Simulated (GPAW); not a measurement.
# A resonance of the Se K edge of CdSe (F-43m) against bond length

The cell was scaled uniformly, with the atoms at fixed fractional places, and the Se K spectrum of atom 2 (4 Cd at 2.66 Å (tetrahedral, site symmetry -43m) at V × 1) was computed each time (GPAW, PBE, full core hole (charged cell), 8-atom cell with 6.1 Å between holes, 3×3×3 k points, dipole transitions, Gaussian full width 2.33 eV up to 4 eV, rising linearly to 3.5 eV at 25 eV). One of the maxima over 12 eV that can be followed through the series is drawn at random; its energy counts from each run's own zero, the lowest empty level, and is refined by a parabola through three grid points.

| volume | nearest distance R (Å) | maximum (eV) |
| --- | --- | --- |
| V × 1 | 2.659 | 23.14 |
| V × 1.03 | 2.685 | 22.83 |
| V × 1.06 | 2.711 | 22.54 |
| V × 1.09 | 2.736 | ? |

A scattering resonance should follow E = a + b/R². Fit this to the given rows and predict the maximum at V × 1.09.

With x = 1/R²: 0.14144, 0.13871 and 0.13606 Å⁻², mean 0.13874; the mean of E is 22.837 eV. Σ(x − x̄)(E − Ē) = 0.001614 and Σ(x − x̄)² = 1.447e-05, so b = 111.5 eV Å² and a = 22.837 − 111.5 × 0.13874 = 7.36 eV. The line passes the given rows within 0.00 eV. At R = 2.736 Å, x = 0.13359 and E = 22.26 eV. The run gives 22.27 eV: the extrapolation misses by -0.01 eV, against a total move of 0.87 eV over the series. The offset a shouldn't be read as the rule's energy origin: the zero itself moves with volume. Over so small a range of R any smooth trend fits this form. The script folds with a Gaussian, whereas the core hole's own line is a Lorentzian, so the onset is too steep and the first peak too high. The holes are only 6.1 Å apart, so the shape is probably not converged with cell size; no larger cell was run here.

Measured cost of this study's runs, whether or not they are used above (GPAW, PBE, CdSe, cutoff 430 eV), all on 2 MPI ranks of Arm Neoverse V1, shared host:

| run | atoms | k-mesh | spectrum's k-mesh | empty bands | core hole | wall time |
| --- | --- | --- | --- | --- | --- | --- |
| SCF | 2 | 7×7×7 | – | – | – | 7.2 s |
| core-level spectrum | 8 | 3×3×3 | 3×3×3 | 140 | FCH | 92 s |
| core-level spectrum | 8 | 3×3×3 | 3×3×3 | 144 | FCH | 98 s |
| core-level spectrum | 8 | 3×3×3 | 3×3×3 | 149 | FCH | 1.7 min |
| core-level spectrum | 8 | 3×3×3 | 3×3×3 | 153 | FCH | 1.8 min |

[Hosts, paths, dates, database ids (printed as entryN), source tags and the programs' standing remarks are cut or masked in the printed files.]

[Lists of maxima count a maximum above −3 eV only where it reaches 4 % of the highest in the window and stands out from its surroundings by 2 % of it (1.5 % where it reaches 55 %); shoulders and weaker maxima are passed over, and of the rest the first, up to two pre-edge ones and the few strongest are named.]
